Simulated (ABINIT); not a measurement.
# Diamond (Fd-3m, 2 atoms a cell): G0W0 in ABINIT against the exchange cutoff, part 2 of 2

Aim: move the exchange cutoff of a G0W0 run on Diamond (Fd-3m, 2 atoms a cell) over a wide range.

ABINIT 10.8.3; PBE and many-body steps on it, plane waves. Known limits of the many-body steps: not at the basis limit.

So far. Step 2 (Screening, 8×8×8 mesh, 56 bands, screening to 261.2 eV): Local fields lower ε∞ by 7 %.

### Step 5. 14.8 Ha

Level of this step: G0W0 on PBE, plane waves, norm-conserving pseudopotentials (ABINIT).

The self-energy is evaluated for the states that the input lists, and the levels follow from it, in one-shot runs by the linearised quasiparticle equation.

File run.abi:

```
acell 3*1.0 Angstrom
rprim 
  -0.000000000000 1.783370000000 1.783370000000
  1.783370000000 0.000000000000 1.783370000000
  1.783370000000 1.783370000000 0.000000000000
ntypat 1
znucl 6
natom 2
typat 1 1
xred 
  0.000000000000 0.000000000000 -0.000000000000
  0.250000000000 0.250000000000 0.250000000000
pp_dirpath "pseudos"
pseudos "C.upf"
ecut 37
ngkpt 8 8 8
nshiftk 1
shiftk 0 0 0
kptopt 1
chksymbreak 0
istwfk *1
occopt 1
irdwfk 1
optdriver 4
nband 56
gwcalctyp 0
ecutsigx 14.8
symsigma 1
nkptgw 2
kptgw 
  0.0000000000 0.0000000000 0.0000000000
  0.3750000000 0.3750000000 0.0000000000
bdgw 
  2 7
  3 6
ecuteps 9.6
irdscr 1
ppmodel 1
indata_prefix "in"
outdata_prefix "out"
tmpdata_prefix "tmp"
```

Command:

```
OMP_NUM_THREADS=1 mpirun -n 4 abinit run.abi > log
```

What it wrote:

```text
.Version 10.8.3 of ABINIT. v10.8.2 released Aug 2026.

 Symmetries : space group Fd -3 m (#227); Bravais cF (face-center cubic)
[... echo of the input left out ...]
== DATASET  1 ==================================================================
-   mpi_nproc: 4, omp_nthreads: 1 (-1 if OMP is not activated)

--- !DatasetInfo
iteration_state: {dtset: 1, }
dimensions: {natom: 2, nkpt: 29, mband: 56, nsppol: 1, nspinor: 1, nspden: 1, mpw: 869, }
cutoff_energies: {ecut:  37.0, pawecutdg:  -1.0, }
[...]
Band     E0 <VxcDFT>   SigX SigC(E0)      Z dSigC/dE  Sig(E)    E-E0       E
[...]
5  14.483 -14.094  -8.661  -4.677   0.842  -0.188 -13.458   0.636  15.119
        6  17.096 -13.238  -7.298  -5.217   0.843  -0.186 -12.628   0.610  17.706

== END DATASET(S) ==============================================================
================================================================================

 -outvars: echo values of variables after computation  --------
           etotal      0.0000000000E+00
            nband          56
             nkpt          29
          spgroup         227
 [... the other variables as echoed above ...]

 Calculation completed.
```

Elapsed: 5.4 s, on 4 MPI ranks of AMD EPYC 9R45, shared host; peak memory 0.7 GiB.

Numbers from this step:

```
G0W0 gap on the points computed              : 5.448 eV
starting gap on the mesh                     : 4.190 eV
k of the valence top                         : 0, 0, 0
k of the conduction bottom                   : 0.375, 0.375, 0
least direct G0W0 gap on the computed points : 7.407 eV
```

The gap on the mesh goes from 4.19 eV to 5.45 eV, a correction of +1.26 eV.

### Step 6. 25.9 Ha

run.abi, as its differences from that of step 5:

```diff
@@ -26,3 +26,3 @@
 gwcalctyp 0
-ecutsigx 14.8
+ecutsigx 25.9
 symsigma 1
```

What it wrote:

```text
.Version 10.8.3 of ABINIT. v10.8.2 released Aug 2026.

 Symmetries : space group Fd -3 m (#227); Bravais cF (face-center cubic)
[... echo of the input left out ...]
== DATASET  1 ==================================================================
-   mpi_nproc: 4, omp_nthreads: 1 (-1 if OMP is not activated)

--- !DatasetInfo
iteration_state: {dtset: 1, }
dimensions: {natom: 2, nkpt: 29, mband: 56, nsppol: 1, nspinor: 1, nspden: 1, mpw: 869, }
cutoff_energies: {ecut:  37.0, pawecutdg:  -1.0, }
[...]
Band     E0 <VxcDFT>   SigX SigC(E0)      Z dSigC/dE  Sig(E)    E-E0       E
[...]
5  14.483 -14.094  -8.672  -4.677   0.842  -0.188 -13.467   0.627  15.110
        6  17.096 -13.238  -7.304  -5.217   0.843  -0.186 -12.633   0.605  17.701

== END DATASET(S) ==============================================================
================================================================================

 -outvars: echo values of variables after computation  --------
           etotal      0.0000000000E+00
            nband          56
             nkpt          29
          spgroup         227
 [... the other variables as echoed above ...]

 Calculation completed.
```

Wall time 5.4 s (4 MPI ranks); peak memory 0.71 GiB; 21 s of CPU time.

This step gave:

```
G0W0 gap on the points computed              : 5.465 eV
starting gap on the mesh                     : 4.190 eV
k of the valence top                         : 0, 0, 0
k of the conduction bottom                   : 0.375, 0.375, 0
least direct G0W0 gap on the computed points : 7.407 eV
```

Against the run before, the gap moves by +0.017 eV.

### Step 7. 37 Ha

run.abi, as its differences from that of step 6:

```diff
@@ -26,3 +26,3 @@
 gwcalctyp 0
-ecutsigx 25.9
+ecutsigx 37
 symsigma 1
```

What it wrote:

```text
.Version 10.8.3 of ABINIT. v10.8.2 released Aug 2026.

 Symmetries : space group Fd -3 m (#227); Bravais cF (face-center cubic)
[... echo of the input left out ...]
== DATASET  1 ==================================================================
-   mpi_nproc: 4, omp_nthreads: 1 (-1 if OMP is not activated)

--- !DatasetInfo
iteration_state: {dtset: 1, }
dimensions: {natom: 2, nkpt: 29, mband: 56, nsppol: 1, nspinor: 1, nspden: 1, mpw: 869, }
cutoff_energies: {ecut:  37.0, pawecutdg:  -1.0, }
[...]
Band     E0 <VxcDFT>   SigX SigC(E0)      Z dSigC/dE  Sig(E)    E-E0       E
[...]
5  14.483 -14.094  -8.673  -4.677   0.842  -0.188 -13.467   0.627  15.110
        6  17.096 -13.238  -7.304  -5.217   0.843  -0.186 -12.633   0.605  17.701

== END DATASET(S) ==============================================================
================================================================================

 -outvars: echo values of variables after computation  --------
           etotal      0.0000000000E+00
            nband          56
             nkpt          29
          spgroup         227
 [... the other variables as echoed above ...]

 Calculation completed.
```

It took 5.4 s on 4 MPI ranks; peak memory 0.66 GiB.

This step gave:

```
G0W0 gap on the points computed              : 5.467 eV
starting gap on the mesh                     : 4.190 eV
k of the valence top                         : 0, 0, 0
k of the conduction bottom                   : 0.375, 0.375, 0
least direct G0W0 gap on the computed points : 7.408 eV
```

Against the run before, the gap moves by +0.002 eV.

### Step 8. The runs together

Times are wall times on 4 MPI ranks of AMD EPYC 9R45, shared host, good to a factor of about two. A run's time includes the screening step that it read.

```tsv
run	mesh	bands	screening cutoff (eV)	DFT gap (eV)	gap on the mesh (eV)	direct (eV)	ε∞ used	time
3.7 Ha	8×8×8	56	261.2	4.190	4.872	7.153	5.51	24 s
7.4 Ha	8×8×8	56	261.2	4.190	5.344	7.386	5.51	25 s
14.8 Ha	8×8×8	56	261.2	4.190	5.448	7.407	5.51	27 s
25.9 Ha	8×8×8	56	261.2	4.190	5.465	7.407	5.51	27 s
37 Ha	8×8×8	56	261.2	4.190	5.467	7.408	5.51	27 s
```

### Step 9. What came out

| Property | Result |
| --- | --- |
| 3.7 Ha | 4.872 eV |
| 7.4 Ha | 5.344 eV |
| 14.8 Ha | 5.448 eV |
| 25.9 Ha | 5.465 eV |
| 37 Ha | 5.467 eV |
| known limits | not at the basis limit |

In words: The setting moved: exchange cutoff. From 3.7 Ha to 37 Ha the gap moves by +0.59 eV. It holds to 0.03 eV from 14.8 Ha on. Bands and screening cutoff are coupled, so a series along one setting does not show full convergence. Below the screening cutoff the correlation part is cut too. Bands and cutoff are finite, so the gap is not at the basis limit. The miss can reach some tenths of an eV and take either sign; the mesh is an error of its own. In the G0W0 runs levels were corrected at 2 k points alone, so a gap called «on the mesh» is the least over those, and an edge elsewhere would be missed.

[Paths, hosts, dates, memory and timing lines, banners, echoed tables and standing remarks are left out of the program output.]

[Logs are printed without paths, hosts, clocks, repeated set-up lines and the standing remarks that a program may print on its own settings, such as how far it seeks lower states.]

[Runs of the session that timed out or met a known fault of the program may be left out.]

[Hosts, paths, dates, database ids (printed as entryN), source tags and the programs' standing remarks are cut or masked in the printed files.]

[G0W0 gaps are taken among the corrected bands and points alone; a level outside them can change the order at an edge.]

[Where the unnamed code stands beside ABINIT at settings called matched, ABINIT's density can come from a denser mesh and the files from another edition; pairs whose starting gaps differed by over 0.03 eV were left out, so agreement reads better than it is.]
